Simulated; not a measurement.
# BP (F-43m): Ca_B-H, q = 0

How does the lattice of BP (F-43m) respond to Ca_B-H at charge 0, and which states lie at the filling edge? The model is a cell of 64 host atoms with 1 Ca put on a site of the host and 1 H added.

Main program and level: unnamed code; plane-wave PAW DFT, r2SCAN; relaxation and single points of a defect supercell.

This is a report of a sequence of runs, with most program output left out.

## (1) Starting point

The cell holds 65 atoms: 31 B, 32 P, 1 Ca and 1 H. Cell: a = 9.073 Å, b = 9.073 Å, c = 9.073 Å, α = 90.0°, β = 90.0°, γ = 90.0°. It derives from BP (space group F-43m). Nearest the centre at fractional (0.500, 0.500, 0.500): Ca57 at 0.00 Å, P8 at 1.96 Å, P46 at 1.96 Å, P31 at 1.96 Å, P53 at 1.96 Å, B27 at 3.21 Å, B19 at 3.21 Å, B12 at 3.21 Å.

Coordinates:

```xyz
65
Lattice="9.0731 0.0000 0.0000 0.0000 0.0000 -9.0731 0.0000 9.0731 0.0000" Properties=species:S:1:pos:R:3 pbc="T T T"
B     0.0000    0.0000    0.0000
B     0.0000    2.2683   -2.2683
B     2.2683    2.2683    0.0000
B     2.2683    0.0000   -2.2683
P     1.1341    3.4024   -1.1341
P     1.1341    1.1341   -3.4024
P     3.4024    1.1341   -1.1341
P     3.4024    3.4024   -3.4024
B     0.0000    4.5365    0.0000
B     0.0000    6.8048   -2.2683
B     2.2683    6.8048    0.0000
B     2.2683    4.5365   -2.2683
P     1.1341    7.9389   -1.1341
P     1.1341    5.6707   -3.4024
P     3.4024    5.6707   -1.1341
P     3.4024    7.9389   -3.4024
B     0.0000    0.0000   -4.5365
B     0.0000    2.2683   -6.8048
B     2.2683    2.2683   -4.5365
B     2.2683    0.0000   -6.8048
P     1.1341    3.4024   -5.6707
P     1.1341    1.1341   -7.9389
P     3.4024    1.1341   -5.6707
P     3.4024    3.4024   -7.9389
B     0.0000    4.5365   -4.5365
B     0.0000    6.8048   -6.8048
B     2.2683    6.8048   -4.5365
B     2.2683    4.5365   -6.8048
P     1.1341    7.9389   -5.6707
P     1.1341    5.6707   -7.9389
P     3.4024    5.6707   -5.6707
P     3.4024    7.9389   -7.9389
B     4.5365    0.0000    0.0000
B     4.5365    2.2683   -2.2683
B     6.8048    2.2683    0.0000
B     6.8048    0.0000   -2.2683
P     5.6707    3.4024   -1.1341
P     5.6707    1.1341   -3.4024
P     7.9389    1.1341   -1.1341
P     7.9389    3.4024   -3.4024
B     4.5365    4.5365    0.0000
B     4.5365    6.8048   -2.2683
B     6.8048    6.8048    0.0000
B     6.8048    4.5365   -2.2683
P     5.6707    7.9389   -1.1341
P     5.6707    5.6707   -3.4024
P     7.9389    5.6707   -1.1341
P     7.9389    7.9389   -3.4024
B     4.5365    0.0000   -4.5365
B     4.5365    2.2683   -6.8048
B     6.8048    2.2683   -4.5365
B     6.8048    0.0000   -6.8048
P     5.6707    3.4024   -5.6707
P     5.6707    1.1341   -7.9389
P     7.9389    1.1341   -5.6707
P     7.9389    3.4024   -7.9389
Ca    4.5365    4.5365   -4.5365
B     4.5365    6.8048   -6.8048
B     6.8048    6.8048   -4.5365
B     6.8048    4.5365   -6.8048
P     5.6707    7.9389   -5.6707
P     5.6707    5.6707   -7.9389
P     7.9389    5.6707   -5.6707
P     7.9389    7.9389   -7.9389
H     2.5738    2.5738   -2.5738
```

The host's dielectric constants go in as inputs: 9.31 for the electrons alone, 9.42 with the ions, computed on the host (DFPT, PBEsol, on the r2SCAN cell), and a cell off the functional's own equilibrium shifts the ionic part.

The cell's shortest repeat is 9.1 Å.

## (2) Geometry, r2SCAN

Each atom starts 0.05 Å or so off its site in a random direction: a symmetric start keeps its symmetry, and would miss off-centre moves and Jahn–Teller distortions. Forces are taken at the zone centre alone.

The input, q0.relax_smeared/input.yaml:

```yaml
crystal:
  lattice:
    - [4.53654177, 0.0, 0.0]
    - [0.0, 0.0, -4.53654177]
    - [0.0, 4.53654177, 0.0]
  atoms:
    - { symbol: B, position: [0.0, 0.0, 0.0] }
    - { symbol: B, position: [0.0, 0.5, 0.5] }
    - { symbol: B, position: [0.5, 0.0, 0.5] }
    - { symbol: B, position: [0.5, 0.5, 0.0] }
    - { symbol: P, position: [0.25, 0.25, 0.75] }
    - { symbol: P, position: [0.25, 0.75, 0.25] }
    - { symbol: P, position: [0.75, 0.25, 0.25] }
    - { symbol: P, position: [0.75, 0.75, 0.75] }
  supercell: [2, 2, 2]
  defects:
    - { substitution: { at: 56, symbol: Ca } }
    - { interstitial: { symbol: H, position: [0.283675, 0.283675, 0.283675] } }
basis:
  ecutwfc: 500
  xc_grid: 2
hamiltonian:
  xc: r2scan
kpoints:
  mp_grid: { grid: [1, 1, 1] }
scf:
  occupations: { method: fermi_dirac, width: 0.01 }
  max_iter: 100
output:
  forces: true
  charged_corrections:
    epsilon: 9.31
    static_epsilon: 9.42
    defect_position: [0.5, 0.5, 0.5]
relax:
  f_tol: 0.01
  max_steps: 80
  random_displacement: { amplitude: 0.05, seed: 9240 }
checkpoint:
  write: "../q0.relax_smeared.run"
  compress: false
  write_wavefunctions: true
  write_every: 100000
```

Command:

```bash
> dft run input.yaml --threads 4 --pin off --max-ram 9420MiB --backend cpu --events-out ev --progress --plain --runs-dir out
```

Wall time 71 s (4 threads of Arm Neoverse V2, shared host); peak memory 1.1 GiB.

Relaxation path:

| step | energy less that of the first step (eV) | largest force component (eV/Å) |
| --- | --- | --- |
| 1 | 0.0000 | 9.2364 |
| 2 | -8.1386 | 4.6085 |
| 3 | -12.4622 | 1.8476 |
| 4 | -13.7704 | 1.1105 |
| 5 | -14.1398 | 1.9561 |
| 6 | -14.4141 | 0.7444 |
| 7 | -14.5518 | 0.3479 |
| 8 | -14.5886 | 0.3010 |
| 9 | -14.6028 | 0.3819 |
| 10 | -14.6190 | 0.1134 |
| 11 | -14.6218 | 0.0514 |
| 12 | -14.6224 | 0.0171 |
| 13 | -14.6225 | 0.0035 |

The atoms that moved most (Å, from the sites as typed, ahead of the random displacement, the mean shift of all atoms taken out):

| atom | dx | dy | dz | length |
| --- | --- | --- | --- | --- |
| P46 | 0.510 | 0.510 | 0.408 | 0.829 |
| P8 | -0.473 | -0.474 | 0.374 | 0.767 |
| H65 | -0.419 | -0.418 | 0.392 | 0.710 |
| Ca57 | 0.026 | 0.033 | 0.670 | 0.671 |
| P31 | -0.082 | 0.089 | -0.112 | 0.165 |
| P53 | 0.088 | -0.081 | -0.109 | 0.161 |
| B59 | 0.066 | 0.066 | -0.093 | 0.132 |
| B19 | -0.055 | -0.055 | -0.104 | 0.130 |

The largest force component ends at 0.0035 eV/Å, within the tolerance of 0.01 eV/Å. The energy fell by 14.62 eV, counted from the randomly displaced start.

The atoms nearest to the centre after the run:

| atom | distance (Å) |
| --- | --- |
| Ca57 | 0.675 |
| P53 | 2.119 |
| P31 | 2.129 |
| P8 | 2.732 |
| P46 | 2.790 |
| B50 | 3.246 |
| B51 | 3.249 |
| B60 | 3.251 |
| B28 | 3.251 |
| B27 | 3.256 |
| B34 | 3.257 |
| B58 | 3.257 |
| B12 | 3.261 |
| B44 | 3.267 |
| B42 | 3.271 |
| B19 | 3.289 |

Neighbours of the added atoms: H65: P8 1.38, P5 2.00, P7 2.00 Å.

## (3) Single point

Defect states can disperse in a cell of this size, so the energy is taken again at a 2×2×2 shifted mesh, on the relaxed structure. This run also reports how far each state near the gap is spread.

The sampling is now a 2×2×2 shifted mesh.

The input, q0.point/input.yaml:

```yaml
crystal:
  checkpoint: "../q0.relax_smeared.run"
  host: checkpoint
basis:
  ecutwfc: 500
  xc_grid: 2
hamiltonian:
  xc: r2scan
kpoints:
  mp_grid: { grid: [2, 2, 2], shift: [0.5, 0.5, 0.5] }
scf:
  occupations: { method: fermi_dirac, width: 0.01 }
  max_iter: 100
output:
  forces: true
  eigenvalues: true
  charged_corrections:
    epsilon: 9.31
    static_epsilon: 9.42
    defect_position: [0.5, 0.5, 0.5]
  eigenstates: { localisation: true }
  populations: true
  band_densities: [{ bands: [v1, v1] }, { bands: [c1, c1] }]
  write_density: true
  write_potential: true
  volumetric_format: npy
checkpoint:
  read: "../q0.relax_smeared.run"
  write: "../q0.point.run"
  compress: false
  write_wavefunctions: false
  write_every: 100000
```

Wall time 58 s (4 threads); peak memory 3.7 GiB; 3.8 min of CPU time.

Under r2SCAN at a 2×2×2 shifted mesh the largest force component on this structure is 0.30 eV/Å, so it isn't at rest in these settings.

States next to the filling edge at the first k-point, on the run's own zero (eigenstates.tsv). The participation number counts the atoms that a state is spread over, of 65; bands count from 0.

| spin | band | energy (eV) | occupation | participation | largest share on | share |
| --- | --- | --- | --- | --- | --- | --- |
| both | 126 | 8.271 | 2.00 | 53.3 | B9 | 0.03 |
| both | 127 | 8.456 | 2.00 | 22.3 | P53 | 0.12 |
| both | 128 | 8.720 | 2.00 | 52.1 | P31 | 0.04 |
| both | 129 | 8.853 | 2.00 | 57.3 | P46 | 0.05 |
| both | 130 | 9.640 | 2.00 | 12.6 | P53 | 0.17 |
| both | 131 | 9.807 | 2.00 | 10.5 | P46 | 0.28 |
| both | 132 | 11.226 | 0.00 | 40.8 | P8 | 0.08 |
| both | 133 | 11.306 | 0.00 | 59.7 | P6 | 0.03 |
| both | 134 | 11.316 | 0.00 | 31.2 | P8 | 0.11 |
| both | 135 | 11.735 | 0.00 | 59.8 | Ca57 | 0.04 |
| both | 136 | 11.941 | 0.00 | 61.8 | P46 | 0.03 |

Under r2SCAN at the first k-point of a 2×2×2 shifted mesh, the highest filled state is spread over 10 of 65 atoms, and the lowest empty one, 1.42 eV above it, is spread over 41 of 65 atoms.

Löwdin populations of the atoms near the centre, and their excess over far atoms of the same element, which can also hold differences between inequivalent host sites (the log counts sites from 0):

| atom | distance from the centre (Å) | electrons | excess |
| --- | --- | --- | --- |
| Ca57 | 0.67 | 8.267 | - |
| P53 | 2.12 | 4.804 | 0.585 |
| P31 | 2.13 | 4.804 | 0.585 |
| P8 | 2.73 | 4.369 | 0.151 |
| P46 | 2.79 | 4.730 | 0.512 |
| B50 | 3.25 | 3.691 | -0.014 |
| B51 | 3.25 | 3.707 | 0.001 |
| B60 | 3.25 | 3.687 | -0.018 |

Smooth density of the highest filled band in the bc plane at fractional x = 0.500, through the centre, with atoms of B and Ca within 0.45 Å of it.

Values in units of 1e-2 Å⁻³, 13 rows by 16 columns, each cell a mean:
```
2.4 1.3 0.2 0.2 0.1 0.0 0.0 0.1 0.1 0.0 0.0 0.1 0.1 0.1 0.1 0.5
0.5 0.2 0.8 1.2 0.3 0.0 0.1 0.1 0.0 0.0 0.2 0.3 0.3 0.3 0.2 0.2
0.0 0.4 1.7 2.3 0.5 0.1 0.0 0.0 0.0 0.1 0.3 0.5 0.4 0.5 0.2 0.1
0.0 0.2 0.5 0.5 0.1 0.1 0.2 0.2 0.2 0.2 0.2 0.4 0.3 0.2 0.1 0.0
0.0 0.0 0.0 0.0 0.1 0.4 0.4 0.4 0.9 1.3 0.7 0.1 0.1 0.1 0.1 0.0
0.1 0.1 0.1 0.0 0.0 0.5 1.6 1.0 1.4 1.3 0.7 0.1 0.0 0.0 0.0 0.0
0.0 0.0 0.0 0.0 0.1 1.3 3.3 2.0 0.6 0.5 0.3 0.1 0.0 0.0 0.0 0.0
0.0 0.0 0.0 0.0 0.1 0.5 0.9 0.8 0.8 1.1 0.6 0.1 0.0 0.1 0.0 0.0
0.0 0.1 0.2 0.1 0.2 0.2 0.0 0.1 0.4 0.6 0.3 0.3 0.3 0.1 0.1 0.0
0.0 0.2 0.4 0.4 0.3 0.2 0.0 0.0 0.1 0.1 0.2 0.5 0.4 0.4 0.1 0.0
0.1 0.1 0.1 0.2 0.3 0.2 0.1 0.0 0.0 0.0 0.1 0.1 0.8 0.7 0.2 0.1
0.3 0.2 0.1 0.0 0.1 0.1 0.0 0.0 0.0 0.1 0.0 0.1 0.2 0.2 0.4 0.7
0.8 0.9 0.2 0.0 0.0 0.0 0.0 0.0 0.1 0.1 0.0 0.0 0.0 0.1 0.6 1.3
```
Columns run along b (9.1 Å), rows up along c (9.1 Å). Atoms in or near the plane, at fractional coordinates: B at (0.00, 0.00), B at (0.25, 0.24), B at (0.00, 0.50), B at (0.25, 0.76), B at (0.50, 0.00), B at (0.75, 0.25), Ca at (0.43, 0.50), B at (0.76, 0.75).

Smooth density of the lowest empty band in the bc plane at fractional x = 0.500, through the centre, with atoms of B and Ca within 0.45 Å of it.

Ten steps, logarithmic in the rise over the least value, from '_' (0.02 × 1e-2 Å⁻³) to '@' (3.33 × 1e-2 Å⁻³), each cell a mean:
```
--====++++**++++==--::::::----==++++++++++==::__..
------==++++++++==::..::--::::--++++++++==--....::
--::__::--======--..__..::::::::--======--....----
--::..__..::====----::::::::::::..::----::..::----
----::::::--==****++==--------::____::====----====
------========####++==----------::::::--++======--
----======--==****++==--------------::::======----
----==--::__--++++==----------------..__::--------
======::::--==++==----------------::::::------::--
==++==--==++++++++--++**--::::--------==++++==::--
++**++==++**********%%%%**------======++++++==::::
++**++==++******####@@@@@@**========++++++++==::__
==++====********++**%%@@@@**==========++++==--....
----::==******==--==****++------============::__::
::::..==++**++--::==++==--::----::----==--::____::
::::..::==++**++--==++++==--::::____::----::....::
----::..::++####**======----::::____::--==--------
----====++++##%%##++==----::::::::::..--====------
====++**####++####**++------::::::::::::----------
==++**####**--==**++++==----::::::::::....::::--==
==++******++----======------::::::::::::::....::==
==++++****++========::::--==----==========--::::--
--==++++++++++++==--::::========++++++++++==--::--
::==++++****++++++--::..::--====++++++++++==--::..
```
Columns run along b (9.1 Å), rows up along c (9.1 Å). Atoms in or near the plane, at fractional coordinates: B at (0.00, 0.00), B at (0.25, 0.24), B at (0.00, 0.50), B at (0.25, 0.76), B at (0.50, 0.00), B at (0.75, 0.25), Ca at (0.43, 0.50), B at (0.76, 0.75).

Valence density in the bc plane at fractional x = 0.500, through the centre, with atoms of B and Ca within 0.45 Å of it. It is the smooth field of the valence electrons, not physical close to the nuclei.

Values in e/Å³, 13 rows by 16 columns, each cell a mean:
```
0.6 0.5 0.2 0.1 0.1 0.2 0.4 0.6 0.6 0.5 0.2 0.1 0.1 0.2 0.4 0.6
0.3 0.3 0.3 0.3 0.3 0.3 0.3 0.3 0.3 0.3 0.3 0.3 0.3 0.3 0.3 0.3
0.1 0.2 0.4 0.6 0.6 0.5 0.2 0.1 0.1 0.2 0.4 0.6 0.6 0.5 0.2 0.1
0.1 0.2 0.4 0.6 0.6 0.4 0.1 0.1 0.1 0.1 0.3 0.6 0.6 0.5 0.2 0.1
0.2 0.3 0.3 0.4 0.3 0.2 0.2 0.1 0.1 0.2 0.3 0.3 0.4 0.4 0.3 0.2
0.6 0.5 0.3 0.1 0.1 0.5 2.5 2.5 0.5 0.2 0.2 0.1 0.1 0.2 0.4 0.6
0.5 0.5 0.2 0.1 0.1 1.0 4.9 4.9 0.9 0.1 0.1 0.1 0.1 0.1 0.4 0.6
0.5 0.4 0.3 0.2 0.1 0.3 1.1 1.0 0.3 0.2 0.2 0.2 0.2 0.2 0.4 0.5
0.1 0.2 0.4 0.5 0.4 0.3 0.1 0.1 0.1 0.2 0.3 0.5 0.5 0.4 0.3 0.2
0.1 0.1 0.4 0.6 0.5 0.5 0.2 0.1 0.1 0.1 0.4 0.6 0.5 0.6 0.2 0.1
0.1 0.2 0.4 0.6 0.6 0.4 0.2 0.1 0.1 0.2 0.4 0.6 0.6 0.5 0.3 0.1
0.4 0.4 0.3 0.2 0.2 0.2 0.3 0.4 0.4 0.4 0.3 0.2 0.2 0.3 0.3 0.4
0.6 0.5 0.2 0.1 0.1 0.1 0.4 0.6 0.5 0.5 0.2 0.1 0.1 0.1 0.4 0.6
```
Columns run along b (9.1 Å), rows up along c (9.1 Å). Atoms in or near the plane, at fractional coordinates: B at (0.00, 0.00), B at (0.25, 0.24), B at (0.00, 0.50), B at (0.25, 0.76), B at (0.50, 0.00), B at (0.75, 0.25), Ca at (0.43, 0.50), B at (0.76, 0.75).

## (4) A twin run

A result that moves with a numerical setting isn't converged in it, so settings are changed against the first run's last step.

The input, q0.try0/input.yaml:

```yaml
crystal:
  lattice:
    - [9.07308355, 0.0, 0.0]
    - [0.0, 0.0, -9.07308355]
    - [0.0, 9.07308355, 0.0]
  atoms:
    - { symbol: B, position: [0.00023837, 0.00267045, 0.00081314] }
    - { symbol: B, position: [-0.00214357, 0.252881, 0.25085461] }
[... 5 atom lines left out ...]
    - { symbol: P, position: [0.32238003, 0.33336321, 0.32292712] }
[... 18 atom lines left out ...]
    - { symbol: B, position: [0.24694689, 0.50554938, 0.75441194] }
    - { symbol: B, position: [0.248104, 0.75487119, 0.50250559] }
[... 2 atom lines left out ...]
    - { symbol: P, position: [0.36550368, 0.63697756, 0.63496556] }
[... 2 atom lines left out ...]
    - { symbol: B, position: [0.50389346, 0.24757619, 0.24486487] }
[... 11 atom lines left out ...]
    - { symbol: P, position: [0.6807786, 0.32960176, 0.68131022] }
[... 3 atom lines left out ...]
    - { symbol: B, position: [0.50194952, 0.75475173, 0.24877707] }
    - { symbol: B, position: [0.75385922, 0.50549976, 0.24749116] }
[... 1 atom line left out ...]
    - { symbol: P, position: [0.63419565, 0.63655327, 0.3662261] }
[... 3 atom lines left out ...]
    - { symbol: Ca, position: [0.50233235, 0.42573658, 0.50372992] }
    - { symbol: B, position: [0.49835375, 0.75500059, 0.7525959] }
[... 1 atom line left out ...]
    - { symbol: B, position: [0.75191222, 0.75484, 0.49890733] }
[... 4 atom lines left out ...]
    - { symbol: H, position: [0.23706271, 0.24002441, 0.23767511] }
  host:
    repeats: [2, 2, 2]
    atoms:
      - { symbol: B, position: [0.0, 0.0, 0.0] }
      - { symbol: B, position: [0.0, 0.5, 0.5] }
      # ... 6 more atoms of the perfect host
basis:
  ecutwfc: 500
  xc_grid: 1
  precision: f64
hamiltonian:
  xc: r2scan
kpoints:
  mp_grid: { grid: [1, 1, 1] }
scf:
  occupations: { method: fermi_dirac, width: 0.01 }
  eigensolver: { kind: davidson }
  convergence: { dr2_threshold: 1.0e-08 }
  max_iter: 100
output:
  forces: true
  eigenvalues: true
  charged_corrections:
    epsilon: 9.31
    static_epsilon: 9.42
    defect_position: [0.5, 0.5, 0.5]
```

Run time: 12 s. Hardware: 4 threads; peak memory 1 GiB.

The change under test: basis.xc_grid = 1 (was 2), scf.eigensolver.kind = "davidson", basis.precision = "f64" and scf.convergence.dr2_threshold = 1e-08. Keys that steer the run, such as step limits, occupations and the start, can differ too, as the input shows.

The energy moves by 0.008 eV against the sound run on this structure.

From the caveats of place-levels on the r2SCAN run of this state at a 2×2×2 shifted mesh, each cut to its opening words:

- charge 0: its displacements don't fall off away from the defect: farther atoms stand 0.036 Å off the host's places

## (5) Outcome

```json
{
  "charge": "0",
  "total moment": "none, the run has no spin polarisation",
  "energy gained in the first finished relaxation of this state as set up": "14.62 eV, from the start as set up",
  "largest displacement from the places given at the start": "0.83 Å",
  "atoms nearest to the centre": "Ca 0.67, P 2.12, P 2.13, P 2.73, P 2.79, B 3.25, B 3.25, B 3.25, B 3.25, B 3.26, B 3.26, B 3.26, B 3.26, B 3.27 Å",
  "highest filled state at the first k-point": "spread over 10 of 65 atoms",
  "lowest empty state at the first k-point": "1.42 eV above it, spread over 41 of 65 atoms"
}
```

At charge 0 the cell relaxes by 14.62 eV from its start (a figure that depends in part on that start) in its first finished relaxation; after the last one (r2SCAN) atoms stand up to 0.83 Å from the places given at the start; at the first k-point the highest filled state is spread over 10 of 65 atoms and the lowest empty one lies 1.42 eV above it. place-levels (r2SCAN) holds charge 0 at 0 μB. The energy fell by 14.622 eV from the randomly displaced start; against the sites as typed, P46 ends farthest off, by 0.83 Å, once the mean shift is taken out. Limits: r2SCAN makes the gap too small and tends to spread out bound carriers; force components of up to 0.30 eV/Å remain in a run at the final settings.

[Logs are printed without paths, hosts, clocks, repeated set-up lines and the standing remarks that a program may print on its own settings, such as how far it seeks lower states.]

[Hosts, paths, dates, database ids (printed as entryN), source tags and the programs' standing remarks are cut or masked in the printed files.]

[A defect's name tells the site on which it was built; relaxed atoms can leave that site.]

[For some hosts the program warned that the k-mesh of the response run may be too coarse for force constants and the static dielectric constant; such warnings are not shown here.]
